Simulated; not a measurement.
# Grüneisen parameters and expansion of EuS (Fm-3m)

Aim: how the vibrations of EuS shift with volume, and the expansion that follows.

Calculated with an electronic-structure code; DFT PBEsol, scalar-relativistic, plane waves, PAW.

Report form: the programs' logs are mostly left out.

The database entry behind the starting cell differs from later determinations by our own check (0.1 to 0.3 % short, probably kX units), so it need not match the best structure at ambient conditions.

### 1. Set-up

The structure is cubic, space group Fm-3m (No. 225). The conventional cell has a = 5.957 Å, b = 5.957 Å, c = 5.957 Å, α = 90.00°, β = 90.00°, γ = 90.00°. Eu has 6 S at 2.98 Å nearest. Nearest to S lie 6 Eu at 2.98 Å. Farther neighbours and most contacts between anions are not listed.

### 2. A first coarse run

A cheap single point shows whether the cell is a metal or an insulator and how far it is from rest; that sets the k-mesh and the occupations of what follows.

Input file input.yaml:

```yaml
crystal:
  lattice:
    - [0.0, 2.9785, 2.9785]
    - [2.9785, 0.0, 2.9785]
    - [2.9785, 2.9785, 0.0]
  atoms:
    - { symbol: Eu, position: [0.0, 0.0, 0.0], spin: 7.0 }
    - { symbol: S, position: [0.5, 0.5, 0.5] }
kpoints:
  mp_grid: { grid: [6, 6, 6] }
hamiltonian:
  xc: pbesol
scf:
  occupations: { method: gaussian, width: 0.1 }
  lower_state_search: "off"
output:
  forces: true
  stress: true
  eigenvalues: true
  populations: true
magnetization:
  spin_polarized: true
```

Launch:

```bash
$ dft run input.yaml --threads 8 --pin off --max-ram 16384MiB --backend cpu --events-out ev --progress --plain --runs-dir out
```

The job ended after 1.5 s (8 threads of Arm Neoverse V1, shared host; peak memory 0.36 GiB; 5.4 s of CPU time).

This step gave:

```yaml
magnetization: 6.973 μB
absolute_magnetization: 7.109 μB
site_moments: 6.747, -0.06148 μB
pressure: -5.510 GPa
volume_per_atom: 26.42 Å³/atom
gap_on_the_k_mesh: 0 eV
```

Site moment by atom:

```csv
atom,site moment (μB)
Eu1,6.75
S2,-0.06
```

The start is under -5.5 GPa at this level and looks like a metal on this mesh.

### 3. Finding the static equilibrium

The vibrations must be taken about the equilibrium of this functional, not about the starting cell, so the structure is relaxed.

input.yaml, the sections that differ from step 2:

```yaml
crystal:
  lattice:
    - [0.0, 2.9785, 2.9785]
    - [2.9785, 0.0, 2.9785]
    - [2.9785, 2.9785, 0.0]
  atoms:
    - { symbol: Eu, position: [0.0, 0.0, 0.0], spin: 7.42 }
    - { symbol: S, position: [0.5, 0.5, 0.5] }
kpoints:
  mp_grid: { grid: [12, 12, 12] }
relax:
  adjacent_minimum: "off"
  f_tol: 0.005
  max_steps: 80
  cell: { stress_tol: 0.05 }
# hamiltonian, scf, output, magnetization: as in step 2
```

Run time: 11 s. Hardware: 8 threads; peak memory 0.51 GiB.

Relaxation path:

```csv
step,energy less that of the first step (eV),largest force component (eV/Å),pressure (GPa),volume (Å³)
1,0.0000,0.0000,-5.46,52.85
2,-0.1064,0.0000,2.01,45.49
3,-0.1139,0.0000,-0.42,47.26
4,-0.1145,0.0000,-0.03,46.95
5*,-0.1125,0.0000,-0.05,46.95
6,-0.1125,0.0000,0.00,46.90
7*,-0.1125,0.0000,0.00,46.90
```

Relaxation steps marked * repeat the geometry before them on a plane-wave basis chosen anew for their cell, so energy and pressure can jump there.

Forces are held to the 48 operations that the run works with; a distortion that breaks them can't arise in this run.

```
conventional cell, symmetrised  before  after   change
                         a (Å)   5.957  5.725   -3.9 %
                         b (Å)   5.957  5.725   -3.9 %
                         c (Å)   5.957  5.725   -3.9 %
              volume (Å³/atom)   26.42  23.45  -11.2 %
```

The relaxed structure:

```xyz
2
Lattice="0.0000 2.8624 2.8624 2.8624 0.0000 2.8624 2.8624 2.8624 0.0000" Properties=species:S:1:pos:R:3 pbc="T T T"
Eu    0.0000    0.0000    0.0000
S     2.8624    2.8624    2.8624
```

This step gave:

```yaml
magnetization: 6.912 μB
absolute_magnetization: 7.044 μB
site_moments: 6.653, -0.05837 μB
pressure: -0.002305 GPa
volume_per_atom: 23.45 Å³/atom
```

The relaxation ends with a pressure of 0.00 GPa.

### 4. A second relaxation

The relaxation is run once more from where the first one ended, as the script does after a large change of volume or of the gap, with mesh and occupations reviewed.

input.yaml, the sections that differ from step 3:

```yaml
crystal:
  lattice:
    - [0.0, 2.8623869504, 2.8623869504]
    - [2.8623869504, 0.0, 2.8623869504]
    - [2.8623869504, 2.8623869504, 0.0]
  atoms:
    - { symbol: Eu, position: [0.0, 0.0, 0.0], spin: 7.32 }
    - { symbol: S, position: [0.5, 0.5, 0.5] }
output:
  forces: true
  stress: true
  eigenvalues: true
  populations: true
  write_density: true
  write_potential: true
  elf: true
  volumetric_format: npy
# kpoints, hamiltonian, scf, magnetization, relax: as in step 3
```

The job ended after 4.1 s (8 threads; peak memory 0.47 GiB; 27 s of CPU time).

Little changed from the start: no atom moved by 0.005 Å and no cell edge by 0.1 %.

Numbers from this step:

- pressure: -0.002312 GPa

Spin density in the ac plane of the conventional cell at fractional y = 0.000, with atoms of Eu and S within 0.2 Å of it.

Values in e/Å³, 16 rows by 16 columns, each cell a mean:
```
10  3  0  0  0  0  0  0  0  0  0  0  0  0  1  7
 2  1  0  0  0  0  0  0  0  0  0  0  0  0  0  1
 0  0  0  0  0  0  0  0  0  0  0  0  0  0  0  0
 0  0  0  0  0  0  0  0  0  0  0  0  0  0  0  0
 0  0  0  0  0  0  0  0  0  0  0  0  0  0  0  0
 0  0  0  0  0  0  0  0  0  0  0  0  0  0  0  0
 0  0  0  0  0  0  1  3  5  2  0  0  0  0  0  0
 0  0  0  0  0  0  2 10 14  5  0  0  0  0  0  0
 0  0  0  0  0  0  1  7 10  3  0  0  0  0  0  0
 0  0  0  0  0  0  0  1  2  1  0  0  0  0  0  0
 0  0  0  0  0  0  0  0  0  0  0  0  0  0  0  0
 0  0  0  0  0  0  0  0  0  0  0  0  0  0  0  0
 0  0  0  0  0  0  0  0  0  0  0  0  0  0  0  0
 0  0  0  0  0  0  0  0  0  0  0  0  0  0  0  0
 5  2  0  0  0  0  0  0  0  0  0  0  0  0  1  3
14  5  0  0  0  0  0  0  0  0  0  0  0  0  2 10
```
Columns run along a (5.7 Å), rows up along c (5.7 Å), edges of the conventional cell, whose origin can differ from the input's. Atoms in or near the plane, at fractional coordinates: Eu at (0.00, 0.00), Eu at (0.50, 0.50), S at (0.50, 0.00), S at (0.00, 0.50).

Valence density in the ac plane of the conventional cell at fractional y = 0.000, with atoms of Eu and S within 0.2 Å of it. It is the smooth field of the valence electrons, not physical close to the nuclei.

Values in e/Å³, 16 rows by 16 columns, each cell a mean:
```
10  6  2  0  0  1  1  1  1  1  1  0  0  1  3  9
 4  2  1  0  0  0  1  1  1  1  1  0  0  0  1  3
 1  1  0  0  0  0  0  1  1  0  0  0  0  0  0  1
 0  0  0  0  0  0  0  0  0  0  0  0  0  0  0  0
 0  0  0  0  0  0  0  0  0  0  0  0  0  0  0  0
 1  1  0  0  0  0  1  2  2  1  0  0  0  0  1  1
 1  1  1  0  0  1  2  6  7  4  1  0  0  0  1  1
 0  1  1  0  0  1  4 10 13  7  2  0  0  1  1  1
 1  1  1  0  0  1  3  9 10  6  2  0  0  1  1  1
 1  1  1  0  0  0  1  3  4  2  1  0  0  0  1  1
 1  0  0  0  0  0  0  1  1  1  0  0  0  0  0  1
 0  0  0  0  0  0  0  0  0  0  0  0  0  0  0  0
 0  0  0  0  0  0  0  0  0  0  0  0  0  0  0  0
 2  1  0  0  0  0  1  1  1  1  0  0  0  0  1  2
 7  4  1  0  0  0  1  1  1  1  1  0  0  1  2  6
13  7  2  0  0  1  1  1  0  1  1  0  0  1  4 10
```
Columns run along a (5.7 Å), rows up along c (5.7 Å), edges of the conventional cell, whose origin can differ from the input's. Atoms in or near the plane, at fractional coordinates: Eu at (0.00, 0.00), Eu at (0.50, 0.50), S at (0.50, 0.00), S at (0.00, 0.50).

Electrostatic potential energy in the ac plane of the conventional cell at fractional y = 0.000, with atoms of Eu and S within 0.2 Å of it. With pseudopotentials it is smooth inside the atoms' cores, unlike the true potential.

Ten even steps from '_' (-49 eV) to '@' (13 eV), each cell a mean:
```
__..++%%@@%%++--==--##@@@@##--__
::==##@@@@@@##++==**%%@@@@%%++--
**##%%@@@@@@@@%%%%@@@@@@@@@@%%##
@@@@@@@@@@@@@@@@@@@@@@@@@@@@@@@@
@@@@@@@@@@@@@@%%%%%%@@@@@@@@@@@@
**%%@@@@@@%%##++++**%%@@@@@@%%##
--==%%@@@@##==....::**%%@@@@**--
++--**@@@@**::____..++%%@@%%====
==--##@@@@##--____..++%%@@%%++--
==**%%@@@@%%++--::==##@@@@@@##++
%%@@@@@@@@@@%%##**##%%@@@@@@@@%%
@@@@@@@@@@@@@@@@@@@@@@@@@@@@@@@@
%%%%@@@@@@@@@@@@@@@@@@@@@@@@@@%%
++**%%@@@@@@%%##**%%@@@@@@%%##++
..::**%%@@@@**----==%%@@@@##==..
__..++%%@@%%====++--**@@@@**::__
```
Columns run along a (5.7 Å; values clipped at the 3rd and 97th percentile), rows up along c (5.7 Å), edges of the conventional cell, whose origin can differ from the input's. Atoms in or near the plane, at fractional coordinates: Eu at (0.00, 0.00), Eu at (0.50, 0.50), S at (0.50, 0.00), S at (0.00, 0.50).

### 5. Tight relaxation

The relaxation is repeated with tighter thresholds on force and stress, since phonons are sensitive to what is left; a change of mesh or smearing in the input moves the cell too.

input.yaml: that of step 4 with these lines changed.

```diff
@@ -13,3 +13,3 @@
 scf:
-  occupations: { method: gaussian, width: 0.1 }
+  occupations: { method: gaussian, width: 0.15 }
   lower_state_search: "off"
@@ -28,4 +28,4 @@
   adjacent_minimum: "off"
-  f_tol: 0.005
-  max_steps: 80
-  cell: { stress_tol: 0.05 }
+  f_tol: 0.001
+  max_steps: 60
+  cell: { stress_tol: 0.01 }
```

Run time: 4 s. Hardware: 8 threads; peak memory 0.48 GiB; 26 s of CPU time.

Little changed from the start: no atom moved by 0.005 Å and no cell edge by 0.1 %.

Numbers from this step:

```
magnetization          : 6.909 μB
absolute magnetization : 7.040 μB
site moments           : 6.651, -0.05771 μB
pressure               : 0.003076 GPa
```

Spin density in the ac plane of the conventional cell at fractional y = 0.000, with atoms of Eu and S within 0.2 Å of it.

Ten even steps from '_' (0 e/Å³) to '@' (14 e/Å³), each cell a mean:
```
##::__________________________++
..______________________________
________________________________
________________________________
________________________________
________________________________
______________::--..____________
____________..##@@--____________
______________++##::____________
________________..______________
________________________________
________________________________
________________________________
________________________________
--..__________________________::
@@--________________________..##
```
Columns run along a (5.7 Å), rows up along c (5.7 Å), edges of the conventional cell, whose origin can differ from the input's. Atoms in or near the plane, at fractional coordinates: Eu at (0.00, 0.00), Eu at (0.50, 0.50), S at (0.50, 0.00), S at (0.00, 0.50).

Electrostatic potential energy in the ac plane of the conventional cell at fractional y = 0.000, with atoms of Eu and S within 0.2 Å of it. With pseudopotentials it is smooth inside the atoms' cores, unlike the true potential.

Ten even steps from '0' (-49 eV) to '9' (13 eV), each cell a mean:
```
0158985343799730
2479997546899853
6789999889999987
9999999999999999
9999999888999999
6899987556899987
3489974112689963
5369962001589844
4379973001589853
4689985324799975
8999998767899998
9999999999999999
8899999999999998
5689998768999875
1268996334899741
0158984453699620
```
Columns run along a (5.7 Å; values clipped at the 3rd and 97th percentile), rows up along c (5.7 Å), edges of the conventional cell, whose origin can differ from the input's. Atoms in or near the plane, at fractional coordinates: Eu at (0.00, 0.00), Eu at (0.50, 0.50), S at (0.50, 0.00), S at (0.00, 0.50).

ELF in the ac plane of the conventional cell at fractional y = 0.000, with atoms of Eu and S within 0.2 Å of it. It is the smooth field of the valence electrons, not physical close to the nuclei.

Values, 16 rows by 16 columns, each cell a mean:
```
0.36 0.71 0.67 0.27 0.34 0.77 0.79 0.41 0.27 0.66 0.83 0.57 0.20 0.49 0.75 0.49
0.75 0.74 0.50 0.16 0.30 0.71 0.83 0.79 0.76 0.83 0.81 0.51 0.15 0.32 0.66 0.75
0.53 0.41 0.19 0.08 0.22 0.54 0.71 0.77 0.77 0.75 0.64 0.36 0.10 0.12 0.32 0.49
0.21 0.17 0.12 0.09 0.12 0.22 0.30 0.34 0.35 0.32 0.25 0.15 0.09 0.10 0.15 0.20
0.58 0.55 0.45 0.26 0.09 0.08 0.16 0.27 0.29 0.22 0.12 0.07 0.15 0.36 0.51 0.57
0.83 0.82 0.75 0.45 0.12 0.19 0.50 0.67 0.70 0.60 0.35 0.12 0.25 0.64 0.81 0.83
0.56 0.76 0.82 0.55 0.17 0.41 0.74 0.71 0.63 0.74 0.60 0.22 0.32 0.75 0.83 0.66
0.10 0.56 0.83 0.58 0.21 0.53 0.75 0.36 0.15 0.63 0.70 0.29 0.35 0.77 0.76 0.27
0.27 0.66 0.83 0.57 0.20 0.49 0.75 0.49 0.36 0.71 0.67 0.27 0.34 0.77 0.79 0.41
0.76 0.83 0.81 0.51 0.15 0.32 0.66 0.75 0.75 0.74 0.50 0.16 0.30 0.71 0.83 0.79
0.77 0.75 0.64 0.36 0.10 0.12 0.32 0.49 0.53 0.41 0.19 0.08 0.22 0.54 0.71 0.77
0.35 0.32 0.25 0.15 0.09 0.10 0.15 0.20 0.21 0.17 0.12 0.09 0.12 0.22 0.30 0.34
0.29 0.22 0.12 0.07 0.15 0.36 0.51 0.57 0.58 0.55 0.45 0.26 0.09 0.08 0.16 0.27
0.70 0.60 0.35 0.12 0.25 0.64 0.81 0.83 0.83 0.82 0.75 0.45 0.12 0.19 0.50 0.67
0.63 0.74 0.60 0.22 0.32 0.75 0.83 0.66 0.56 0.76 0.82 0.55 0.17 0.41 0.74 0.71
0.15 0.63 0.70 0.29 0.35 0.77 0.76 0.27 0.10 0.56 0.83 0.58 0.21 0.53 0.75 0.36
```
Columns run along a (5.7 Å), rows up along c (5.7 Å), edges of the conventional cell, whose origin can differ from the input's. Atoms in or near the plane, at fractional coordinates: Eu at (0.00, 0.00), Eu at (0.50, 0.50), S at (0.50, 0.00), S at (0.00, 0.50).

The residual pressure is 0.0031 GPa, small enough for phonons.

### 6. Phonons, V/V0 1

The same q-mesh and k-mesh are kept at every volume, so that much of their error can cancel in the differences.

input.yaml, the sections that differ from step 5:

```yaml
output:
  eigenvalues: true
  populations: true
phonons:
  method: dfpt
  qmesh: [4, 4, 4]
  temperatures: { t_max: 1000, t_step: 50 }
  qpath:
    path:
      - [[0.0, 0.0, 0.0], [0.5, 0.0, 0.5], [0.625, 0.25, 0.625]]
      - [[0.375, 0.375, 0.75], [0.0, 0.0, 0.0], [0.5, 0.5, 0.5], [0.5, 0.25, 0.75], [0.5, 0.0, 0.5]]
    npoints: 10
# crystal, kpoints, hamiltonian, scf, magnetization: as in step 5
# relax: removed
```

The job ended after 6.2 min (8 threads; peak memory 6.5 GiB; 47 min of CPU time).

This step gave:

* Γ frequencies: 0, 0, 0, 222.2, 222.2, 222.2 cm⁻¹ (negative: imaginary)
* lowest frequency on the path: 0 cm⁻¹
* zero-point energy: 0.06053 eV/cell
* point group: m-3m
* highest frequency: 255.2 cm⁻¹
* Debye temperature from the second moment: 330 K

No LO-TO term. The phonon branches at the labelled points (cm⁻¹):

```
    point  branch 1  branch 2  branch 3  branch 4  branch 5  branch 6
        Γ         0         0         0       222       222       222
  halfway        55        55       105       224       224       242
        X        80        80       107       225       225       240
  halfway        84        88       105       225       230       239
        U        93       100       107       226       236       239
jump to K        93       100       107       226       236       239
  halfway        61        84       106       225       225       244
        Γ         0         0         0       222       222       222
  halfway        68        68        89       223       223       242
        L        95        95       136       226       226       255
  halfway        96        96       123       227       230       248
        W        94        94       112       232       232       238
  halfway        84        98       104       227       232       238
        X        80        80       107       225       225       240
```

The phonon density of states has structure finer than the step of the table below, so its rows give means over 10 cm⁻¹, whole bins alone (the curve runs from 1 to 255 cm⁻¹). Peaks (cm⁻¹: height): 97.0: 0.141, 113.0: 0.0557, 227.0: 0.284, 243.0: 0.0838.

Tetrahedra on 20 20 20, mean over bins of 2 cm⁻¹. The phonon density of states by wavenumber; means over each step:

```
wavenumber (cm⁻¹)  phonon density of states (1/cm⁻¹/cell)
               10                                  1.6e-4
               20                                  8.8e-4
               30                                 0.00215
               40                                 0.00420
               50                                 0.00743
               60                                  0.0126
               70                                  0.0214
               80                                  0.0412
               90                                  0.0724
              100                                  0.0541
              110                                  0.0372
              120                                  0.0359
              130                                  0.0103
              140                                  2.0e-4
              150                                       0
              160                                       0
              170                                       0
              180                                       0
              190                                       0
              200                                       0
              210                                       0
              220                                  0.0552
              230                                   0.147
              240                                  0.0533
              250                                  0.0438
```

Harmonic. Thermo, by row:

| T (K) | F_vib (meV/atom) | S (J/mol-atom/K) | C_V (J/mol-atom/K) |
| --- | --- | --- | --- |
| 0 | 30.26 | 0 | 0 |
| 50 | 29.66 | 3.935 | 7.836 |
| 100 | 25.5 | 12.15 | 16.01 |
| 150 | 17.24 | 19.5 | 20.01 |
| 200 | 5.52 | 25.55 | 21.92 |
| 250 | -9.06 | 30.56 | 22.93 |
| 300 | -26.02 | 34.8 | 23.51 |
| 350 | -45.02 | 38.45 | 23.88 |
| 400 | -65.8 | 41.66 | 24.12 |
| 450 | -88.13 | 44.51 | 24.29 |
| 500 | -111.9 | 47.07 | 24.41 |
| 550 | -136.9 | 49.4 | 24.5 |
| 600 | -163 | 51.54 | 24.57 |
| 650 | -190.3 | 53.51 | 24.62 |
| 700 | -218.5 | 55.33 | 24.67 |
| 750 | -247.6 | 57.03 | 24.7 |
| 800 | -277.6 | 58.63 | 24.73 |
| 850 | -308.3 | 60.13 | 24.75 |
| 900 | -339.9 | 61.55 | 24.77 |
| 950 | -372.1 | 62.89 | 24.79 |
| 1000 | -405 | 64.16 | 24.81 |

Phonopy on the run's constants, 17x17x17 mesh, Gaussian sigma 2.0 cm⁻¹. Table of modes by wavenumber; read off at these points; values in 1/cm⁻¹/cell:

```csv
wavenumber (cm⁻¹),Eu,S
-5.0,8.2e-6,0
0.0,9.0e-5,2.0e-5
5.0,5.6e-6,0
10.0,4.1e-5,4.7e-6
15.0,5.6e-4,1.1e-4
20.0,8.5e-4,1.7e-4
25.0,9.2e-4,1.8e-4
30.0,0.00215,4.1e-4
35.0,0.00223,4.1e-4
40.0,0.00388,6.8e-4
45.0,0.00445,7.5e-4
50.0,0.00744,0.00118
55.0,0.00730,0.00109
60.0,0.0115,0.00162
65.0,0.0144,0.00186
70.0,0.0196,0.0023
75.0,0.0264,0.00279
80.0,0.0383,0.00357
85.0,0.0475,0.00364
90.0,0.0642,0.00349
95.0,0.104,0.00317
100.0,0.0406,0.00146
105.0,0.0206,9.2e-4
110.0,0.0328,9.8e-4
115.0,0.0456,0.00106
120.0,0.0349,7.4e-4
125.0,0.0230,4.0e-4
130.0,0.00982,1.5e-4
135.0,0.00297,2.3e-5
140.0,8.1e-5,0
145.0,0,0
150.0,0,0
155.0,0,0
160.0,0,0
165.0,0,0
170.0,0,0
175.0,0,0
180.0,0,0
185.0,0,0
190.0,0,0
195.0,0,0
200.0,0,0
205.0,0,0
210.0,0,0
215.0,1.1e-5,7.2e-5
220.0,0.00327,0.0255
225.0,0.0151,0.200
226.5,0.0141,0.222
230.0,0.00765,0.127
235.0,0.00243,0.0357
240.0,0.00212,0.0529
245.0,0.00175,0.0728
250.0,7.9e-4,0.0427
255.0,9.6e-5,0.00926
260.0,0,1.5e-4
265.0,0,0
```

No LO-TO term. The modes at Γ (shares of kinetic energy by element, %):

```
mode  frequency (cm⁻¹)  symmetry  Eu %  S %
   1               0.0       T1u    83   17
   2               0.0       T1u    83   17
   3               0.0       T1u    83   17
   4             222.2       T1u    17   83
   5             222.2       T1u    17   83
   6             222.2       T1u    17   83
```

Displacements in mode 5 (222.2 cm⁻¹), the largest set to 1:
```
Eu1 -0.21  0.00  0.00
S2   1.00  0.00  0.00
```

No mode is imaginary beyond numerical noise at the solved wavevectors.

### 7. A cell at another volume, V/V0 1.015

Symmetry fixes every atom, so a single point at the scaled cell gives the energy and pressure of this member.

The cell differs from the one that the last finished run ended in (a 4.048 → 4.068 Å, b 4.048 → 4.068 Å, c 4.048 → 4.068 Å).

input.yaml, the sections that differ from step 6:

```yaml
crystal:
  lattice:
    - [0.0, 2.8766279159, 2.8766279159]
    - [2.8766279159, 0.0, 2.8766279159]
    - [2.8766279159, 2.8766279159, 0.0]
  atoms:
    - { symbol: Eu, position: [0.0, 0.0, 0.0], spin: 7.32 }
    - { symbol: S, position: [0.5, 0.5, 0.5] }
output:
  forces: true
  stress: true
  eigenvalues: true
  populations: true
# kpoints, hamiltonian, scf, magnetization: as in step 6
# phonons: removed
```

Wall time 3.2 s (8 threads); peak memory 0.47 GiB.

This step gave:

```yaml
magnetization: 6.918 μB
absolute_magnetization: 7.049 μB
site_moments: 6.664, -0.05801 μB
pressure: -0.8637 GPa
volume_per_atom: 23.80 Å³/atom
```

The cell carries a net spin moment of 6.92 μB and an absolute one of 7.05 μB.

(Continued in part 2 of 3.)

[Logs are printed without paths, hosts, clocks, repeated set-up lines and the standing remarks that a program may print on its own settings, such as how far it seeks lower states.]

[Hosts, paths, dates, database ids (printed as entryN), source tags and the programs' standing remarks are cut or masked in the printed files.]

[A step with changed settings may run another functional than the one named; its input shows which.]

[Of the runs on displaced cells, only some may be shown.]
